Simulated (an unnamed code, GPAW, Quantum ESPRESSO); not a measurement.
# CaS: valence-band photoemission, part 8 of 10

What would valence photoemission of CaS look like, and what sets its shape?

unnamed code, Quantum ESPRESSO 7.5 and GPAW 26.7.0; DFT, PBE, plane-wave PAW, default files, scalar-relativistic (the session's first sound run).

So far. Step 7 (Quantum ESPRESSO: self-consistent run): At this level the gap is 2.35 eV on the k-mesh of the self-consistent run, which can miss the band edges. Step 10 (Quantum ESPRESSO: bands): On this path the gap is indirect, 2.35 eV, with the valence top at Γ and the conduction bottom at X. The least direct gap is 3.16 eV.

The database entry behind the starting cell differs from later determinations by our own check (0.1 to 0.3 % short, probably kX units), so it need not match the best structure at ambient conditions.

## (11) The same cell in GPAW

This step: DFT, PBE, PAW datasets of GPAW, plane waves, scalar-relativistic (GPAW 26.7.0).

GPAW, with its own PAW datasets and plane waves, is a further check on the main run's cell.

Contents of run.py:

```python
import json
import numpy as np
from ase import Atoms
from ase.parallel import paropen
from gpaw import GPAW, PW, FermiDirac, Mixer, MixerDif, setup_paths

atoms = Atoms(['Ca', 'S'],
              cell=[[0.0, 2.843, 2.843], [2.843, 0.0, 2.843], [2.843, 2.843, 0.0]],
              scaled_positions=[[0.0, 0.0, 0.0], [0.5, 0.5, 0.5]],
              pbc=(True, True, True))
params = dict(mode=PW(420),
              xc='PBE',
              kpts={'size': (8, 8, 8), 'gamma': True},
              occupations=FermiDirac(0.02),
              nbands=-8,
              maxiter=200,
              txt='gs.txt')
atoms.calc = calc = GPAW(**params)
atoms.get_potential_energy()
ef = calc.get_fermi_level()
nk, ns = len(calc.get_ibz_k_points()), calc.get_number_of_spins()
out = dict(free=atoms.get_potential_energy(force_consistent=True), ef=ef, nel=calc.get_number_of_electrons(), cell=atoms.cell[:], frac=atoms.get_scaled_positions(wrap=False),
           eig=[[calc.get_eigenvalues(k, s) for k in range(nk)] for s in range(ns)], forces=atoms.get_forces(apply_constraint=False))
dense = calc.fixed_density(kpts={'size': (12, 12, 12), 'gamma': True}, txt='dos.txt')
out['eig_dense'] = [[dense.get_eigenvalues(k, s) for k in range(len(dense.get_ibz_k_points()))] for s in range(ns)]
dos = dense.dos(shift_fermi_level=False)
e = ef + np.arange(-28, 12, 0.05)
out['e'], out['dos'] = e - ef, dos.raw_dos(e, width=0.1)
kpts = [[0.0, 0.0, 0.0], [0.033333, 0.0, 0.033333], [0.066667, 0.0, 0.066667], [0.1, 0.0, 0.1], ..., [0.5, 0.0, 0.5]]  # list cut here
bands = calc.fixed_density(kpts=kpts, symmetry='off', txt='bands.txt', convergence={'bands': -2})
out['band_e'] = [[bands.get_eigenvalues(k, s) for k in range(len(kpts))] for s in range(ns)]
with paropen('out.json', 'w') as f:
    json.dump(out, f, default=lambda a: a.tolist())
```

Command:

```
$ OMP_NUM_THREADS=1 mpirun -n 4 gpaw python run.py > run.log
```

Output:

```text
__  _  _
 | _ |_)|_||  |
 |__||  | ||/\| - 26.7.0

units:  Angstrom and eV
cores:  4
OpenMP: True

Versions:

Paths:

Git-hashes:

OMP_NUM_THREADS: 1

Environment variables:
  GPAW_CPUPY:          False
  GPAW_DEBUG:          False
  GPAW_MPI_BACKEND:    cgpaw
  GPAW_MPI_OPTIONS:    None
  GPAW_NO_C_EXTENSION: False
  GPAW_NO_GPU_MPI:     False
  GPAW_TRACE:          False
  GPAW_USE_GPUS:       False

Input parameters:
  mode=PW(ecut=420.0),
  kpts=MonkhorstPack(size=(8, 8, 8), gamma=True),
  maxiter=200,
  nbands=-8,
  occupations=Occupations(name='fermi-dirac', width=0.02, fixmagmom=False),
  xc=XC(name='PBE')

Diagonalizing LCAO Hamiltonian
Converting LCAO to pw mode

                S

       Ca

Atoms  # Å, Bohr magnetons
|   | symbol |        x |        y |        z |    initial magnetic moments |
|---|--------|----------|----------|----------|-----------------------------|
| 0 |     Ca | 0.000000 | 0.000000 | 0.000000 | ( 0.0000,  0.0000,  0.0000) |
| 1 |      S | 2.843000 | 2.843000 | 2.843000 | ( 0.0000,  0.0000,  0.0000) |

Unit cell  # Å
| periodic |        x |        y |        z |  lengths |    angles |
|----------|----------|----------|----------|----------|-----------|
|      yes | 0.000000 | 2.843000 | 2.843000 | 4.020609 | 60.000000 |
|      yes | 2.843000 | 0.000000 | 2.843000 | 4.020609 | 60.000000 |
|      yes | 2.843000 | 2.843000 | 0.000000 | 4.020609 | 60.000000 |

Number of symmetries: 48
Symmetry operations  # r_c * U_cc + t_c -> r_c
|    | kind |            matrix            |
|----|------|------------------------------|
|  0 |  σ   |  1, 0, 0,  1, 0,-1,  1,-1, 0 |
|  1 |  C2  |  1, 0, 0,  1,-1, 0,  1, 0,-1 |
|  2 |  E   |  1, 0, 0,  0, 1, 0,  0, 0, 1 |
|  3 |  σ   |  1, 0, 0,  0, 0, 1,  0, 1, 0 |
|  4 |  C4  |  1, 0,-1,  1, 0, 0,  1,-1, 0 |
|  5 |  S6  |  1, 0,-1,  1,-1, 0,  1, 0, 0 |
|  6 |  σ   |  1, 0,-1,  0, 1,-1,  0, 0,-1 |
|  7 |  C3  |  1, 0,-1,  0, 0,-1,  0, 1,-1 |
|  8 |  S6  |  1,-1, 0,  1, 0, 0,  1, 0,-1 |
|  9 |  C4  |  1,-1, 0,  1, 0,-1,  1, 0, 0 |
| 10 |  C3  |  1,-1, 0,  0,-1, 1,  0,-1, 0 |
| 11 |  σ   |  1,-1, 0,  0,-1, 0,  0,-1, 1 |
| 12 |  σ   |  0, 1, 0,  1, 0, 0,  0, 0, 1 |
| 13 |  C4  |  0, 1, 0,  0, 1,-1, -1, 1, 0 |
| 14 |  C3  |  0, 1, 0,  0, 0, 1,  1, 0, 0 |
| 15 |  S6  |  0, 1, 0, -1, 1, 0,  0, 1,-1 |
| 16 |  C2  |  0, 1,-1,  1, 0,-1,  0, 0,-1 |
| 17 |  σ   |  0, 1,-1,  0, 1, 0, -1, 1, 0 |
| 18 |  S4  |  0, 1,-1,  0, 0,-1,  1, 0,-1 |
| 19 |  C4  |  0, 1,-1, -1, 1, 0,  0, 1, 0 |
| 20 |  C3  |  0, 0, 1,  1, 0, 0,  0, 1, 0 |
| 21 |  σ   |  0, 0, 1,  0, 1, 0,  1, 0, 0 |
| 22 |  S6  |  0, 0, 1,  0,-1, 1, -1, 0, 1 |
| 23 |  C4  |  0, 0, 1, -1, 0, 1,  0,-1, 1 |
| 24 |  S4  |  0, 0,-1,  1, 0,-1,  0, 1,-1 |
| 25 |  C3  |  0, 0,-1,  0, 1,-1,  1, 0,-1 |
| 26 |  C2  |  0, 0,-1,  0,-1, 0, -1, 0, 0 |
| 27 |  S6  |  0, 0,-1, -1, 0, 0,  0,-1, 0 |
| 28 |  S4  |  0,-1, 1,  1,-1, 0,  0,-1, 0 |
| 29 |  C4  |  0,-1, 1,  0, 0, 1, -1, 0, 1 |
| 30 |  C2  |  0,-1, 1,  0,-1, 0,  1,-1, 0 |
| 31 |  σ   |  0,-1, 1, -1, 0, 1,  0, 0, 1 |
| 32 |  C3  |  0,-1, 0,  1,-1, 0,  0,-1, 1 |
| 33 |  S6  |  0,-1, 0,  0, 0,-1, -1, 0, 0 |
| 34 |  S4  |  0,-1, 0,  0,-1, 1,  1,-1, 0 |
| 35 |  C2  |  0,-1, 0, -1, 0, 0,  0, 0,-1 |
| 36 |  C2  | -1, 1, 0,  0, 1, 0,  0, 1,-1 |
| 37 |  S6  | -1, 1, 0,  0, 1,-1,  0, 1, 0 |
| 38 |  S4  | -1, 1, 0, -1, 0, 1, -1, 0, 0 |
| 39 |  C3  | -1, 1, 0, -1, 0, 0, -1, 0, 1 |
| 40 |  S6  | -1, 0, 1,  0, 0, 1,  0,-1, 1 |
| 41 |  C2  | -1, 0, 1,  0,-1, 1,  0, 0, 1 |
| 42 |  C3  | -1, 0, 1, -1, 1, 0, -1, 0, 0 |
| 43 |  S4  | -1, 0, 1, -1, 0, 0, -1, 1, 0 |
| 44 |  C2  | -1, 0, 0,  0, 0,-1,  0,-1, 0 |
| 45 |  i   | -1, 0, 0,  0,-1, 0,  0, 0,-1 |
| 46 |  σ   | -1, 0, 0, -1, 1, 0, -1, 0, 1 |
| 47 |  C2  | -1, 0, 0, -1, 0, 1, -1, 1, 0 |

BZ-sampling:
  Number of BZ points: 512
  Number of IBZ points: 29

  Monkhorst-Pack size: [8, 8, 8]
  Monkhorst-Pack shift: [0.0625, 0.0625, 0.0625]

K-points  # in reciprocal-cell coordinates
|     |                                coordinates |     weight |
|-----|--------------------------------------------|------------|
|   0 | (  0.00000000,   0.00000000,   0.00000000) | 0.00195312 |
|   1 | (  0.12500000,   0.12500000,   0.00000000) | 0.01171875 |
|   2 | (  0.12500000,   0.12500000,   0.12500000) | 0.01562500 |
|   3 | (  0.25000000,   0.12500000,   0.12500000) | 0.02343750 |
|   4 | (  0.25000000,   0.25000000,   0.00000000) | 0.01171875 |
|   5 | (  0.25000000,   0.25000000,   0.12500000) | 0.04687500 |
|   6 | (  0.25000000,   0.25000000,   0.25000000) | 0.01562500 |
|   7 | (  0.37500000,   0.25000000,  -0.37500000) | 0.04687500 |
|   8 | (  0.37500000,   0.25000000,   0.12500000) | 0.04687500 |
|   9 | (  0.37500000,   0.25000000,   0.25000000) | 0.04687500 |
| ... |                                            |            |
|  28 | (  0.50000000,   0.50000000,   0.50000000) | 0.00781250 |

Plane wave coefficients: 934
Cutoff: 420.0 eV

Spin-components: 1 (collinear spins)
Bands:           16
Projectors:      10
Spin-degeneracy: 2
Datatype:        complex128

  Storage: CPU
  Wave functions: 6_629_632 bytes (1_657_408 per core)
  Projectors: 8_701_392 bytes (2_175_348 per core)

Parallelization:
  kpt:    4
  domain: 1
  band:   1

Density:
  Valence electrons: 16.0
  Components: 1
  Grid points: [20 20 20]
  Charge: 0.0  # |e|

Potential:
  Grid points: [20 20 20]

species:
  Ca:
    name:    Calcium
    Z:       20.0
    valence: 10
    core:    10
    charge:  0.0  # [|e|]
    file:    Ca.PBE.gz
    compensation charges:
      type: gauss
      rc: 0.37  # [Å]
      lmax: 2
    cutoffs:
      filter: 2.10  # [Å]
      core: 1.17  # [Å]
    projectors
    | kind |    occ | energy [eV] | rcut [Å] |
    |------|--------|-------------|----------|
    |   3s |  2.000 |     -47.086 |    1.175 |
    |   4s |  2.000 |      -3.766 |    1.175 |
    |   3p |  6.000 |     -28.008 |    1.154 |
    |    p |        |      -0.797 |    1.154 |
    |    d |        |       0.000 |    0.937 |

    Using partial waves for Ca as LCAO basis

  S:
    name:    Sulfur
    Z:       16.0
    valence: 6
    core:    10
    charge:  0.0  # [|e|]
    file:    S.PBE.gz
    compensation charges:
      type: gauss
      rc: 0.24  # [Å]
      lmax: 2
    cutoffs:
      filter: 1.77  # [Å]
      core: 1.66  # [Å]
    projectors
    | kind |    occ | energy [eV] | rcut [Å] |
    |------|--------|-------------|----------|
    |   3s |  2.000 |     -17.254 |    0.974 |
    |   3p |  4.000 |      -7.008 |    0.979 |
    |    s |        |       9.957 |    0.974 |
    |    p |        |      20.203 |    0.979 |
    |    d |        |       0.000 |    0.900 |

    Using partial waves for S as LCAO basis

Reference energy: -29368.489130  # eV

eigensolver:
  PPCG
  Converge bands: occupied
  niter=2

density mixing:
  MSR1-Mixer
  Pratt-step length: 0.05
  Maximum mixing coefficient: 0.75
  Old densities: 10
  SVD Regularization: 0.005
  Good broyden scale: 1.0
  Trust region scale: 1.0
  Backstep threshold: 4.0
  History deletion threshold: 6.0
  Fourier metric: weight=20.0, sigma=0.015

occupation numbers:
  Fermi-Dirac:
    width: 0.0200  # eV

poisson solver:
  ecut: 3360.0  # eV

xc functional:
  name: PBE with 2 nearest neighbor stencil

convergence criteria:
- Maximum [total energy] change in last 3 cyles: 0.0005 eV / valence electron
- Maximum integral of absolute [dens]ity change: 0.0001 electrons / valence electron
- Maximum integral of absolute [eigenst]ate change: 4e-08 eV^2 / valence electron
maximum number of iterations: 200

SCF iterations
|iter     |      energy | eigst |  dens |
|---------|-------------|-------|-------|
|iter:   1|  -10.503835 | +0.12 |       |
|iter:   2|  -10.511244 | -1.61 | -1.16 |
|iter:   3|  -10.419065 | -2.09 | -1.20 |
|iter:   4|  -10.421361 | -3.51 | -1.58 |
|iter:   5|  -10.424398c| -3.75 | -1.87 |
|iter:   6|  -10.424442c| -5.30 | -2.77 |
|iter:   7|  -10.424445c| -6.58 | -3.45 |
|iter:   8|  -10.424445c| -7.46c| -3.97 |
|iter:   9|  -10.424445c| -7.85c| -4.73c|

Converged in 9 steps
Energy contributions relative to reference atoms: (reference = -29368.489130)

Energy contributions:
  Kinetic:          11.038628
  Coulomb:          -8.907965
  Zero:             -0.537860
  External:          0.000000
  Xc:              -12.017248
  Entropy:          -0.000000
  Spinorbit:         0.000000
  ----------------------------
  Free energy:     -10.424445
  Extrapolated:    -10.424445

dipole moment: (-18.764036, -18.764036, -18.764036)  # |e|*Ang

Fermi level: 5.795
Eigenvalues  # (at kpt = [0.000, 0.000, 0.000])
| band index |      eig [eV] | occ [0-2] |
|------------|---------------|-----------|
|          0 |       -34.953 |     2.000 |
|          1 |       -15.964 |     2.000 |
|          2 |       -15.964 |     2.000 |
|          3 |       -15.964 |     2.000 |
|          4 |        -7.103 |     2.000 |
|          5 |         4.230 |     2.000 |
|          6 |         4.230 |     2.000 |
|          7 |         4.230 |     2.000 |
|          8 |         8.400 |     0.000 |
|          9 |         8.400 |     0.000 |
|         10 |         8.400 |     0.000 |
|         11 |         8.414 |     0.000 |
|         12 |         8.982 |     0.000 |
|         13 |         8.982 |     0.000 |
|         14 |        15.090 |     0.000 |
|         15 |        17.243 |     0.000 |

Gap: 2.374 eV
Transition (v -> c):
  (s=0, k=0, n=7, [0.00, 0.00, 0.00]) -> (s=0, k=24, n=8, [0.50, 0.50, 0.00])
Direct/indirect transitions are different
Direct gap: 3.185 eV
Transition at: (s=0, k=24, n=7, [0.50, 0.50, 0.00])

Forces  # eV/Ang
|        x |        y |        z |
|----------|----------|----------|
| -0.00000 | -0.00000 | -0.00000 |  # Ca   0
|  0.00000 | -0.00000 | -0.00000 |  # S    1

```

This step gave:

```
free energy                  : -10.42 eV
Fermi energy                 : 5.795 eV
gap on the path              : 2.374 eV
least direct gap on the path : 3.185 eV
valence top on path          : 0 eV
gap from the DOS mesh        : 2.374 eV
```

The electronic bands at the labelled points (eV, zero at the valence-band maximum; v1 is the highest filled band, c1 the lowest empty one):

```csv
point,v4,v3,v2,v1,c1,c2,c3,c4
Γ,-11.33,0.00,0.00,0.00,4.17,4.17,4.17,4.18
0.47 of the way,-10.96,-1.86,-0.49,-0.49,3.21,5.10,5.12,5.73
X,-10.70,-2.29,-0.81,-0.81,2.37,5.58,6.04,6.75
0.47 of the way,-10.67,-2.24,-1.15,-0.87,2.73,5.81,6.37,6.66
U,-10.60,-2.05,-1.87,-1.02,3.69,6.29,6.41,6.41
jump to K,-10.60,-2.05,-1.87,-1.02,3.69,6.29,6.41,6.41
0.47 of the way,-10.79,-2.21,-0.98,-0.94,4.72,5.05,5.32,6.00
Γ,-11.33,0.00,0.00,0.00,4.17,4.17,4.17,4.18
0.53 of the way,-10.91,-1.97,-0.72,-0.72,4.33,5.06,5.06,6.31
L,-10.52,-3.10,-1.14,-1.14,5.22,6.05,6.18,6.18
0.53 of the way,-10.55,-2.58,-1.53,-1.17,4.96,5.24,6.45,6.71
W,-10.59,-1.79,-1.79,-1.55,4.83,4.83,5.99,6.40
0.47 of the way,-10.64,-2.15,-1.24,-1.24,3.27,5.83,6.22,6.56
X,-10.70,-2.29,-0.81,-0.81,2.37,5.58,6.04,6.75
```

The electronic bands as a text plot (rows in eV, shown from -8.0 to 4.8 only):

```
    4.5 |++++              +    +++++++++++++++            +
    4.0 |++++             +         ++++++++                +
    3.4 |    ++          +                                   +
    2.9 |      +++     ++                                     +
    2.4 |         +++++                                        ++
    1.8 |
    1.3 |
    0.8 |
    0.2 |*                            **
   -0.3 |******                   **********
   -0.8 |  **  ************   **** **     * ****              ***
   -1.4 |    *         **  *****  *        *    **************
   -1.9 |     **         ****    *          *           ******
   -2.4 |       *********  ******            **       ***     ***
   -3.0 |                                      *******
   -3.5 |
   -4.0 |
   -4.5 |
   -5.1 |
   -5.6 |
   -6.1 |
   -6.7 |
   -7.2 |
   -7.7 |
         Γ           X  U|K            Γ         L        W     X
```

The DOS has structure finer than the step of the table below, so its rows give means over 1 eV, whole bins alone (the curve runs from -21.6 to 7.92 eV). Peaks (eV: height): -20.3: 26.2, -10.6: 6.41, -1.1: 6.36, 6.1: 5.99.

Table of DOS by E, zero at the valence-band maximum; means over each step:

E (eV), DOS (states/eV/cell) and a bar:
```
      -21        0.0 
      -20        6.0 ##############################
      -19        0.0 
      -18        0.0 
      -17        0.0 
      -16        0.0 
      -15        0.0 
      -14        0.0 
      -13        0.0 
      -12        0.0 
      -11        1.8 #########
      -10        0.2 #
       -9        0.0 
       -8        0.0 
       -7        0.0 
       -6        0.0 
       -5        0.0 
       -4        0.0 
       -3        0.5 ###
       -2        1.8 #########
       -1        3.4 #################
        0        0.3 #
        1        0.0 
        2        0.0 
        3        0.4 ##
        4        1.0 #####
        5        2.0 ##########
        6        4.4 ######################
        7        2.7 ##############
```

(Continued in part 9 of 10.)

[Logs are printed without paths, hosts, clocks, repeated set-up lines and the standing remarks that a program may print on its own settings, such as how far it seeks lower states.]

[Hosts, paths, dates, database ids (printed as entryN), source tags and the programs' standing remarks are cut or masked in the printed files.]

[Maps of the electrostatic potential energy from the unnamed code leave out the sawtooth potential of an applied field or a dipole correction, so their vacuum need not be flat; work functions include it.]

[Peak lists hold at most the 14 tallest peaks of each spectrum; further lines can be left out.]
